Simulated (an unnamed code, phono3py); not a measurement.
# Te2Mo (P6_3/mmc): thermal conductivity with phono3py, part 3 of 6

Aim: with force constants in hand, see how mesh, solver, isotopes and boundaries change the conductivity of Te2Mo.

The unnamed code and phono3py 4.10.0; DFT PBE, scalar-relativistic, plane waves, PAW (the session's first sound run).

So far, κ at 300 K (W/m/K): step 3 (relaxation-time solution) 21.6; step 9 (q-mesh of the transport sums 15×15×3) 21.0; step 10 (q-mesh of the transport sums 19×19×5) 21.3; step 11 (q-mesh of the transport sums 23×23×5) 23.1; step 12 (q-mesh of the transport sums 29×29×7) 23.6.

### 14. Boundary scattering, third order supercell 4×4×1, supercell 4×4×1

A boundary term v/L is added to each rate, a simple model of grains or a thin sample.

This step: DFT PBE, scalar-relativistic, plane waves, PAW; phono3py on the unnamed code's force constants (phono3py 4.10.0).

The input, phono3py.yaml:

```yaml
phono3py:
  version: "4.10.0"
  frequency_unit_conversion_factor: 15.633302
  symmetry_tolerance: 1.00000e-05

physical_unit:
  atomic_mass: "AMU"
  length: "angstrom"

space_group:
  type: "P6_3/mmc"
  number: 194
  Hall_symbol: "-P 6c 2c"

primitive_matrix:
- [  1.000000000000000,  0.000000000000000,  0.000000000000000 ]
- [  0.000000000000000,  1.000000000000000,  0.000000000000000 ]
- [  0.000000000000000,  0.000000000000000,  1.000000000000000 ]

supercell_matrix:
- [   4,   0,   0 ]
- [   0,   4,   0 ]
- [   0,   0,   1 ]

# [primitive_cell block left out]
unit_cell:
  lattice:
  - [     3.556648989901349,     0.000000000028868,     0.000000000000000 ] # a
  - [    -1.778324494975674,     3.080148377584398,     0.000000000000000 ] # b
  - [     0.000000000000000,     0.000000000000000,    15.341974661600000 ] # c
  points:
  - symbol: Te # 1
    coordinates: [  0.333333333333333,  0.666666666666667,  0.632146361100000 ]
    mass: 127.600000
    reduced_to: 1
  - symbol: Te # 2
    coordinates: [  0.666666666666667,  0.333333333333333,  0.132146361100000 ]
    mass: 127.600000
    reduced_to: 2
  - symbol: Te # 3
    coordinates: [  0.333333333333333,  0.666666666666667,  0.867853638900000 ]
    mass: 127.600000
    reduced_to: 3
  - symbol: Te # 4
    coordinates: [  0.666666666666667,  0.333333333333333,  0.367853638900000 ]
    mass: 127.600000
    reduced_to: 4
  - symbol: Mo # 5
    coordinates: [  0.333333333333333,  0.666666666666667,  0.250000000000000 ]
    mass: 95.950000
    reduced_to: 5
  - symbol: Mo # 6
    coordinates: [  0.666666666666667,  0.333333333333333,  0.750000000000000 ]
    mass: 95.950000
    reduced_to: 6

# [supercell block left out]
phonon_supercell_matrix:
- [   4,   0,   0 ]
- [   0,   4,   0 ]
- [   0,   0,   1 ]

# [phonon_primitive_cell block left out]
# [phonon_supercell block left out]
nac:
  born_effective_charge:
  - # 1 (Te)
    - [  1.593766781241080,  0.000000000000000,  0.000000000000000 ]
    - [  0.000000000000000,  1.593766781241080,  0.000000000000000 ]
    - [  0.000000000000000,  0.000000000000000,  0.495412157927283 ]
  - # 2 (Te)
    - [  1.593766781241080,  0.000000000000000,  0.000000000000000 ]
    - [  0.000000000000000,  1.593766781241080,  0.000000000000000 ]
    - [  0.000000000000000,  0.000000000000000,  0.495412157927283 ]
  - # 3 (Te)
    - [  1.593766781241080,  0.000000000000000,  0.000000000000000 ]
    - [  0.000000000000000,  1.593766781241080,  0.000000000000000 ]
    - [  0.000000000000000,  0.000000000000000,  0.495412157927283 ]
  - # 4 (Te)
    - [  1.593766781241080,  0.000000000000000,  0.000000000000000 ]
    - [  0.000000000000000,  1.593766781241080,  0.000000000000000 ]
    - [  0.000000000000000,  0.000000000000000,  0.495412157927283 ]
  - # 5 (Mo)
    - [ -3.187533562482160,  0.000000000000000,  0.000000000000000 ]
    - [  0.000000000000000, -3.187533562482161,  0.000000000000000 ]
    - [  0.000000000000000,  0.000000000000000, -0.990824315854567 ]
  - # 6 (Mo)
    - [ -3.187533562482161,  0.000000000000000,  0.000000000000000 ]
    - [  0.000000000000000, -3.187533562482160,  0.000000000000000 ]
    - [  0.000000000000000,  0.000000000000000, -0.990824315854567 ]
  dielectric_constant:
    - [ 18.296303309025134, -0.000000000000002,  0.000000000000000 ]
    - [ -0.000000000000002, 18.296303309025134,  0.000000000000000 ]
    - [  0.000000000000000,  0.000000000000000,  6.338478002222574 ]
  unit_conversion_factor: 14.399645
```

On the command line:

```console
> phono3py phono3py.yaml --mesh 17 17 3 --br --isotope --boundary-mfp 0.1 --ts 100 150 200 300 400 500 600 800
```

Output:

```text
[banner, memory and clock lines left out]
Rust backend (phonors) using rayon (8 threads).
Running in phono3py.load mode.
Spglib version 2.8.0
----------------------------- General settings -----------------------------
Run mode: conductivity-RTA
HDF5 data compression filter: gzip
Crystal structure was read from "phono3py.yaml".
Supercell (dim): [4 4 1]
Phonon supercell (dim-fc2): [4 4 1]
Primitive matrix:
  [1. 0. 0.]
  [0. 1. 0.]
  [0. 0. 1.]
Spacegroup: P6_3/mmc (194)
Use -v option to watch primitive cell, unit cell, and supercell structures.
NAC parameters were read from "phono3py.yaml".
fc3 was read from "fc3.hdf5".
fc2 was read from "fc2.hdf5".
----------------------------- Force constants ------------------------------
Max drift of fc3: -0.00000400 (yyy) -0.00000400 (yyy) -0.00000400 (yyy)
Max drift of fc2: -0.00000500 (xx) -0.00000500 (xx)
--------------------------- Calculation settings ---------------------------
Non-analytical term correction (NAC): True
NAC unit conversion factor:  14.39964
BZ integration: Tetrahedron-method
Temperature:  100.0  150.0  200.0  300.0  400.0 ... 800.0
Cutoff frequency: 0.01
Mesh sampling: [ 17 17 3 ]
Generating grid system ... [ 17 17 3 ]
fc3-r2q-transformation over three atoms: True
--------------------------- Phonon calculations ----------------------------
  PRB 50, 13035(R) (1994), PRB 55, 10355 (1997)
  G-cutoff distance: 0.75, Number of G-points: 305, Lambda: 0.30
Running harmonic phonon calculations...
-------------------- Lattice thermal conductivity (RTA) --------------------
Running heat capacity calculations...
Running velocity calculations...
Running isotope scattering calculations with tetrahedron method...
======================= Grid point 0 (1/66) =======================
q-point: ( 0.00  0.00  0.00)
Boundary mean free path (micrometer): 0.10000
Mass variance parameters: 2.84e-04 2.84e-04 2.84e-04 2.84e-04 5.98e-04 5.98e-04
Number of triplets: 66
Frequency     group velocity (x, y, z)     |gv|
  -0.002   (   0.000    0.000    0.000)    0.000
  -0.002   (   0.000    0.000    0.000)    0.000
  -0.001   (   0.000    0.000    0.000)    0.000
   0.318   (   0.000    0.000    0.000)    0.000
   0.318   (   0.000    0.000    0.000)    0.000
   0.328   (   0.000    0.000    0.000)    0.000
   3.416   (   0.000    0.000    0.000)    0.000
   3.416   (   0.000    0.000    0.000)    0.000
   3.425   (   0.000    0.000    0.000)    0.000
   3.425   (   0.000    0.000    0.000)    0.000
   5.028   (   0.000    0.000    0.000)    0.000
   5.030   (   0.000    0.000    0.000)    0.000
   6.869   (   0.000    0.000    0.000)    0.000
   6.869   (   0.000    0.000    0.000)    0.000
   6.872   (   0.000    0.000    0.000)    0.000
   6.872   (   0.000    0.000    0.000)    0.000
[...]
======================= Grid point 1 (2/66) =======================
q-point: ( 0.06  0.00  0.00)
Boundary mean free path (micrometer): 0.10000
Mass variance parameters: 2.84e-04 2.84e-04 2.84e-04 2.84e-04 5.98e-04 5.98e-04
Number of triplets: 162
Frequency     group velocity (x, y, z)     |gv|
[...]
[63 grid points left out]
======================= Grid point 400 (66/66) =======================
q-point: ( 0.35  0.29  0.33)
Boundary mean free path (micrometer): 0.10000
Mass variance parameters: 2.84e-04 2.84e-04 2.84e-04 2.84e-04 5.98e-04 5.98e-04
Number of triplets: 234
Frequency     group velocity (x, y, z)     |gv|
[...]
4.390   (   1.379   -2.389    0.055)    2.759
   4.391   (   1.406   -2.436    0.005)    2.812
   6.460   (   0.555   -0.960    0.019)    1.109
   6.461   (   0.575   -0.995   -0.021)    1.149
   7.282   (   0.590   -1.022   -0.001)    1.181
   7.282   (   0.588   -1.018    0.003)    1.176
   7.371   (  -0.655    1.134    0.177)    1.322
   7.375   (  -0.659    1.141   -0.177)    1.329
=================== End of collection of collisions ===================
----------- Thermal conductivity (W/m-k) with tetrahedron method -----------
#  T(K)        xx         yy         zz         yz         xz         xy
  100.0      19.102     19.102      0.155     -0.000     -0.000     -0.000
  150.0      17.012     17.012      0.141     -0.000     -0.000     -0.000
  200.0      15.218     15.218      0.130     -0.000     -0.000     -0.000
  300.0      12.623     12.623      0.114     -0.000     -0.000     -0.000
  400.0      10.856     10.856      0.102     -0.000     -0.000     -0.000
  500.0       9.567      9.567      0.094     -0.000     -0.000     -0.000
  600.0       8.578      8.578      0.087     -0.000     -0.000     -0.000
  800.0       7.147      7.147      0.077     -0.000     -0.000     -0.000

Thermal conductivity related properties were written into
"kappa-m17173.hdf5".
Summary of calculation was written in "phono3py.yaml".
```

Elapsed: 15 s, on 8 threads of Intel Xeon at 2.70GHz, shared host; peak memory 0.1 GiB.

This step gave:

| Item | Value |
| --- | --- |
| κ at 300 K | 8.453 W/m/K |
| κ xx, yy, zz at 300 K | 12.62, 12.62, 0.1138 W/m/K |

W/m/K. Kappa, by row:

```csv
T (K),xx,yy,zz,yz,xz,xy
100,19.1,19.1,0.1553,0,0,0
150,17.01,17.01,0.1415,0,0,0
200,15.22,15.22,0.1302,0,0,0
300,12.62,12.62,0.1138,0,0,0
400,10.86,10.86,0.1025,0,0,0
500,9.567,9.567,0.09394,0,0,0
600,8.578,8.578,0.08721,0,0,0
800,7.147,7.147,0.07708,0,0,0
```

κ at 300 K goes from 21.6 in the base run to 8.45 W/(m K).

### 15. Boundary scattering, third order supercell 4×4×1, supercell 4×4×1 (run 2)

A boundary term v/L is added to each rate, a simple model of grains or a thin sample.

phono3py.yaml is that of step 14.

On the command line:

```console
> phono3py phono3py.yaml --mesh 17 17 3 --br --isotope --boundary-mfp 0.3 --ts 100 150 200 300 400 500 600 800
```

Output:

```text
[banner, memory and clock lines left out]
Rust backend (phonors) using rayon (8 threads).
Running in phono3py.load mode.
Spglib version 2.8.0
----------------------------- General settings -----------------------------
Run mode: conductivity-RTA
HDF5 data compression filter: gzip
Crystal structure was read from "phono3py.yaml".
Supercell (dim): [4 4 1]
Phonon supercell (dim-fc2): [4 4 1]
Primitive matrix:
  [1. 0. 0.]
  [0. 1. 0.]
  [0. 0. 1.]
Spacegroup: P6_3/mmc (194)
Use -v option to watch primitive cell, unit cell, and supercell structures.
[...]
----------- Thermal conductivity (W/m-k) with tetrahedron method -----------
#  T(K)        xx         yy         zz         yz         xz         xy
  100.0      36.043     36.043      0.328     -0.000     -0.000     -0.000
  150.0      29.501     29.501      0.286     -0.000     -0.000     -0.000
  200.0      25.021     25.021      0.256     -0.000     -0.000     -0.000
[...]
600.0      11.858     11.858      0.155     -0.000     -0.000     -0.000
  800.0       9.488      9.488      0.133     -0.000     -0.000     -0.000

Thermal conductivity related properties were written into
"kappa-m17173.hdf5".
Summary of calculation was written in "phono3py.yaml".
```

The job ended after 13 s (8 threads; peak memory 0.1 GiB; 93 s of CPU time).

This step gave:

| Quantity | Value |
| --- | --- |
| κ at 300 K | 12.99 W/m/K |
| κ xx, yy, zz at 300 K | 19.38, 19.38, 0.216 W/m/K |

κ at 300 K goes from 21.6 in the base run to 13.0 W/(m K).

### 16. Direct solution of the linearised equation, third order supercell 4×4×1, supercell 4×4×1

Solving the linearised equation directly keeps the heat that normal processes pass on between modes; it is dearer, so the mesh may be smaller.

phono3py.yaml is that of step 15.

On the command line:

```console
> phono3py phono3py.yaml --mesh 17 17 3 --lbte --isotope --ts 100 300 600
```

Output:

```text
[banner, memory and clock lines left out]
Rust backend (phonors) using rayon (8 threads).
Running in phono3py.load mode.
Spglib version 2.8.0
----------------------------- General settings -----------------------------
Run mode: conductivity-LBTE
HDF5 data compression filter: gzip
Crystal structure was read from "phono3py.yaml".
Supercell (dim): [4 4 1]
Phonon supercell (dim-fc2): [4 4 1]
Primitive matrix:
  [1. 0. 0.]
  [0. 1. 0.]
  [0. 0. 1.]
Spacegroup: P6_3/mmc (194)
Use -v option to watch primitive cell, unit cell, and supercell structures.
NAC parameters were read from "phono3py.yaml".
fc3 was read from "fc3.hdf5".
fc2 was read from "fc2.hdf5".
----------------------------- Force constants ------------------------------
Max drift of fc3: -0.00000400 (yyy) -0.00000400 (yyy) -0.00000400 (yyy)
Max drift of fc2: -0.00000500 (xx) -0.00000500 (xx)
--------------------------- Calculation settings ---------------------------
Non-analytical term correction (NAC): True
NAC unit conversion factor:  14.39964
BZ integration: Tetrahedron-method
Temperatures: 100.0  300.0  600.0
Cutoff frequency: 0.01
Mesh sampling: [ 17 17 3 ]
Generating grid system ... [ 17 17 3 ]
fc3-r2q-transformation over three atoms: True
--------------------------- Phonon calculations ----------------------------
  PRB 50, 13035(R) (1994), PRB 55, 10355 (1997)
  G-cutoff distance: 0.75, Number of G-points: 305, Lambda: 0.30
Running harmonic phonon calculations...
------------------- Lattice thermal conductivity (LBTE) -------------------
Running heat capacity calculations...
Running velocity calculations...
Running isotope scattering calculations with tetrahedron method...
======================= Grid point 0 (1/66) =======================
q-point: ( 0.00  0.00  0.00)
Boundary mean free path (millimeter): 1000.000
Mass variance parameters: 2.84e-04 2.84e-04 2.84e-04 2.84e-04 5.98e-04 5.98e-04
Number of triplets: 66
Frequency     group velocity (x, y, z)     |gv|
  -0.002   (   0.000    0.000    0.000)    0.000
  -0.002   (   0.000    0.000    0.000)    0.000
  -0.001   (   0.000    0.000    0.000)    0.000
   0.318   (   0.000    0.000    0.000)    0.000
   0.318   (   0.000    0.000    0.000)    0.000
   0.328   (   0.000    0.000    0.000)    0.000
   3.416   (   0.000    0.000    0.000)    0.000
   3.416   (   0.000    0.000    0.000)    0.000
   3.425   (   0.000    0.000    0.000)    0.000
   3.425   (   0.000    0.000    0.000)    0.000
   5.028   (   0.000    0.000    0.000)    0.000
   5.030   (   0.000    0.000    0.000)    0.000
   6.869   (   0.000    0.000    0.000)    0.000
   6.869   (   0.000    0.000    0.000)    0.000
   6.872   (   0.000    0.000    0.000)    0.000
   6.872   (   0.000    0.000    0.000)    0.000
[...]
======================= Grid point 1 (2/66) =======================
q-point: ( 0.06  0.00  0.00)
Boundary mean free path (millimeter): 1000.000
Mass variance parameters: 2.84e-04 2.84e-04 2.84e-04 2.84e-04 5.98e-04 5.98e-04
Number of triplets: 162
Frequency     group velocity (x, y, z)     |gv|
[...]
[63 grid points left out]
======================= Grid point 400 (66/66) =======================
q-point: ( 0.35  0.29  0.33)
Boundary mean free path (millimeter): 1000.000
Mass variance parameters: 2.84e-04 2.84e-04 2.84e-04 2.84e-04 5.98e-04 5.98e-04
Number of triplets: 234
Frequency     group velocity (x, y, z)     |gv|
[...]
4.390   (   1.379   -2.389    0.055)    2.759
   4.391   (   1.406   -2.436    0.005)    2.812
   6.460   (   0.555   -0.960    0.019)    1.109
   6.461   (   0.575   -0.995   -0.021)    1.149
   7.282   (   0.590   -1.022   -0.001)    1.181
   7.282   (   0.588   -1.018    0.003)    1.176
   7.371   (  -0.655    1.134    0.177)    1.322
   7.375   (  -0.659    1.141   -0.177)    1.329
=================== End of collection of collisions ===================
- Collision matrix shape (1, 3, 66, 18, 3, 66, 18, 3)
- Averaging collision matrix elements by phonon degeneracy [0.150s]
- Making collision matrix symmetric (Rust) [0.024s]
Diagonalize by scipy.linalg.lapack.dsyev sum=4.4e+02 d=5.7e-14 [66.449s]
Pinv by ignoring 1257/3564 dims under abs(eig)<1.0e-08 (np.dot) [0.032s]
----------- Thermal conductivity (W/m-k) with tetrahedron method -----------
#  T(K)        xx         yy         zz         yz         xz         xy
  100.0     112.878    112.878      1.455     -0.000      0.000     -0.000
  (RTA)     100.766    100.766      2.238     -0.000     -0.000     -0.000
Diagonalize by scipy.linalg.lapack.dsyev sum=4.6e+02 d=-5.7e-14 [65.048s]
Pinv by ignoring 1257/3564 dims under abs(eig)<1.0e-08 (np.dot) [0.022s]
#  T(K)        xx         yy         zz         yz         xz         xy
  300.0      35.537     35.537      0.478     -0.000      0.000     -0.000
  (RTA)      32.078     32.078      0.733      0.000      0.000     -0.000
Diagonalize by scipy.linalg.lapack.dsyev sum=4.8e+02 d=-1.1e-13 [68.346s]
Pinv by ignoring 1257/3564 dims under abs(eig)<1.0e-08 (np.dot) [0.022s]
#  T(K)        xx         yy         zz         yz         xz         xy
  600.0      17.981     17.981      0.240      0.000      0.000     -0.000
  (RTA)      16.175     16.175      0.367      0.000     -0.000     -0.000
Thermal conductivity related properties were written into
"kappa-m17173.hdf5".
Eigenvalues of collision matrix were written into "coleigs-m17173.hdf5"
Summary of calculation was written in "phono3py.yaml".
```

Wall time 3.7 min (8 threads); peak memory 0.51 GiB.

This step gave:

```
κ at 300 K            : 23.85 W/m/K
κ xx, yy, zz at 300 K : 35.54, 35.54, 0.4781 W/m/K
```

W/m/K. Kappa, by row:

```csv
T (K),xx,yy,zz,yz,xz,xy,RTA mean
100,112.9,112.9,1.455,0,0,0,67.92
300,35.54,35.54,0.4781,0,0,0,21.63
600,17.98,17.98,0.2399,0,0,0,10.91
```

κ at 300 K goes from 21.6 in the base run to 23.9 W/(m K).

(Continued in part 4 of 6.)

[Logs are printed without paths, hosts, clocks, repeated set-up lines and the standing remarks that a program may print on its own settings, such as how far it seeks lower states.]

[Hosts, paths, dates, database ids (printed as entryN), source tags and the programs' standing remarks are cut or masked in the printed files.]

[A step with changed settings may run another functional than the one named; its input shows which.]

[Pressures of single members of a volume series are the stress at the run's cutoff; with an incomplete basis they can lie off −dE/dV of the same runs, and they are not shown converged.]
